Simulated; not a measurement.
**A failed many-body run on KNbO3 (Amm2)**

Aim: the G0W0 gap of KNbO3 (Amm2). The first input has a fault.

Method: G0W0 on LDA, plane waves, PAW.

## (1) The starting structure

Symmetry: Amm2, No. 38, orthorhombic system. Conventional cell: a = 3.971 Å, b = 5.697 Å, c = 5.720 Å, α = 90.00°, β = 90.00°, γ = 90.00°. Nearest to K lie 12 O at 2.73 to 2.99 Å. Nearest to Nb lie 6 O at 1.88 to 2.16 Å. Nearest to O lie 2 Nb at 1.99 Å and 4 K at 2.73 to 2.99 Å. O has 2 Nb at 1.88 to 2.16 Å and 4 K at 2.78 to 2.89 Å nearest. Farther neighbours and most contacts between anions are not listed.

Geometry: measured cell, ions relaxed with LDA. The runs that relaxed it are not among those shown. The default PAW set here is soft_2. Its files were made with PBE.

## (2) First try

Contents of input.yaml:

```yaml
crystal:
  lattice:
    - [3.971, 0.0, 0.0]
    - [0.0, 2.8485, 2.86]
    - [0.0, -2.8485, 2.86]
  atoms:
    - { symbol: K, position: [0.5, 0.5108966828, 0.5108966828] }
    - { symbol: Nb, position: [0.0, -0.0002492975, -0.0002492975] }
    - { symbol: O, position: [0.5, 0.0333973581, 0.0333973581] }
    - { symbol: O, position: [0.0, 0.5347895256, 0.0291657309] }
    - { symbol: O, position: [0.0, 0.0291657309, 0.5347895256] }
kpoints:
  mp_grid: { grid: [4, 4, 4] }
hamiltonian:
  xc: lda
scf:
  occupations: { method: fixed }
gw:
  n_empty_bands: 68
  ecut_chi: 60
  qp_bands: [v2, c2]
  qp_kpoints: [[0.137, 0.291, 0]]
  screening: { model: contour_deformation }
```

On the command line:

```bash
> dft run input.yaml --threads 3 --pin off --max-ram 92160MiB --backend cuda --events-out ev --progress --plain --runs-dir out --devices 1 --max-vram 13GiB  # rebuilt from the run's record
```

Numbers of over 12 decimals in the logs are rounded to 6 here.

Output:

```text
Error: invalid value for `gw.qp_kpoints`: the listed point [0.137, 0.291, 0.0] is no point of the k-mesh [4, 4, 4] (kpoints.mp_grid); the nearest is [0.25, 0.25, 0.0]
```

Wall time 0.32 s (3 threads of AMD EPYC 7R13 (Zen 3), shared host); peak memory 0.12 GiB.

**Diagnosis.**

The program refused the input before any cycle.

The program's message: “Error: invalid value for `gw.qp_kpoints`: the listed point [0.137, 0.291, 0.0] is no point of the k-mesh [4, 4, 4] (kpoints.mp_grid); the nearest is [0.25, 0.25, 0.0]”

The fault: point off the mesh. Quasiparticle levels are computed on points of the mesh alone.

## (3) A better input

G0W0 replaces the xc potential by the self-energy, built once from these orbitals. Only a window of levels is corrected, while the sums run over the empty bands that the input names.

input.yaml: that of step 2 with these lines changed.

```diff
@@ -18,6 +18,6 @@
 gw:
-  n_empty_bands: 68
-  ecut_chi: 60
+  n_empty_bands: 84
+  ecut_chi: 69
   qp_bands: [v2, c2]
-  qp_kpoints: [[0.137, 0.291, 0]]
+  qp_kpoints: band_edges
   screening: { model: contour_deformation }
```

Output:

```text
GPUs: using 1 of 1 available (devices: 1).
[...]
device memory: the entry about to start is reckoned to put 0.7 GiB on a device that reports 38.0 GiB free (of which the cap on the GPU budget leaves the run 13.0 GiB)
GPU FFT provider: cuFFT
GPU libraries: cuBLAS 13.8.2, cuFFT 12.4.0, cuSOLVER 12.3.4
Crystal: 5 atoms, lattice volume = 64.701 Å³
Basis set: ecut = 420 eV, 1277 PW (Γ)
Bands: 25, of which v1, the nominal top of the filled ones, is band 20 counted from 1 (19 counted from 0)
Symmetry: 4 space group operations
[...]
k-points: 21 of 64 (time reversal used)
[...]
GPU buffer pool allocated for 19683 grid points (all kernels)
GPU transforms: local potential and band sums: pruned to the plane-wave sphere, on 27×27×27
[...]
SCF iter   1: F=—  HF=-7610.298980 eV  |F-HF|=—  |Δ(HF+E_count)|=         —  Δρ=1.90e-2  dr2=2.14e-1  ethr=1.77e-3  ⟨swp⟩=4.8  Hψ=2252  notcnv=0  defer=53
[...]
0    19      6.8913   -25.6497     4.7546   -20.8868  0.7275     6.8830     6.8830  root
     0    20      7.0212   -26.0817     4.8313   -21.2515  0.7298     7.0224     7.0224  root
     0    21      9.8340   -12.8755    -4.3496   -18.6697  0.7838    11.3086    11.2785  root
     0    22     10.1812   -13.6047    -4.1939   -19.2445  0.7787    11.6592    11.6271  root
     1    19      6.6930   -25.3041     4.4107   -20.8977  0.7335     6.6973     6.6973  root
     1    20      6.9770   -26.0221     4.8232   -21.1955  0.7304     6.9737     6.9737  root
     1    21     10.0442   -13.3329    -4.2967   -19.0806  0.7805    11.5270    11.4953  root
     1    22     11.1570   -14.2663    -4.4413   -20.2184  0.7631    12.7116    12.6677  root
[...]
20    19      7.8445   -25.9067     4.8710   -21.0438  0.7278     7.8526     7.8526  root
    20    20      7.8692   -25.9186     4.8661   -21.0599  0.7280     7.8765     7.8765  root
    20    21     13.1390   -14.6197    -5.7102   -21.9099  0.7220    14.8069    14.7190  root
    20    22     13.2374   -14.8420    -5.7015   -22.1625  0.7226    14.9499    14.8564  root
[key lines of the parts left out:]
SCF converged after 8 iterations
Free energy (F): -7610.251490 eV
Fermi energy:    7.869171 eV
```

Run time: 8.8 s. Hardware: 1 × NVIDIA H100 80GB HBM3 (shared by 6 runs) with 3 threads; peak memory 1.1 GiB.

Reading the cycles: dr2 is the Hartree energy of the density residual (eV), the measure of convergence; HF is the Harris–Foulkes estimate of the energy, which meets the free energy F at convergence.

Numbers from this step:

* bands summed: 104
* RPA ε∞ on this mesh (eigenvalues): 5.053, 5.395, 5.642
* plane waves in the screening matrix: 81
* q-points in the mesh: 64
* G0W0 gap on the mesh: 3.402 eV
* k of the valence top: -0.5, -0.5, -0.5
* k of the conduction bottom: 0, 0, 0
* starting gap on the mesh: 1.965 eV
* Z at the valence top: 0.7280
* Z at the conduction bottom: 0.7838
* least direct G0W0 gap on the computed points: 4.256 eV

The gap on the mesh goes from 1.96 eV to 3.40 eV, a correction of +1.44 eV. Between the two edge states, bare exchange in place of the xc potential would open the gap by 10.65 eV, and correlation takes back 9.22 eV.

## (4) Summary of results

| Quantity | Value |
| --- | --- |
| first try | refused after 0.32 s |
| better run | G0W0 gap on the mesh 3.40 eV (4×4×4 mesh, 84 empty bands, screening to 69 eV) |

In words: The second run differs in: empty bands, screening cutoff (eV) and points asked. Bands and cutoff are finite, so the gap is not at the basis limit. The miss can reach some tenths of an eV and take either sign; the mesh is an error of its own. The 4×4×4 mesh is coarse for this cell (its supercell is 16 Å along the shortest edge). The RPA ε∞ on it, from the LDA start, is 5.05, 5.40 and 5.64; such meshes misread the long-range screening, most where the gap is narrow. The many-body steps are scalar-relativistic: spin-orbit coupling is not in them.

[Paths, hosts, dates, memory and timing lines, banners, echoed tables and standing remarks are left out of the program output.]

[Logs are printed without paths, hosts, clocks, repeated set-up lines and the standing remarks that a program may print on its own settings, such as how far it seeks lower states.]

[Runs of the session that timed out or met a known fault of the program may be left out.]

[Cells called generated may have been cut or substituted from an entry of the Crystallography Open Database or the Materials Project.]

[Hosts, paths, dates, database ids (printed as entryN), source tags and the programs' standing remarks are cut or masked in the printed files.]
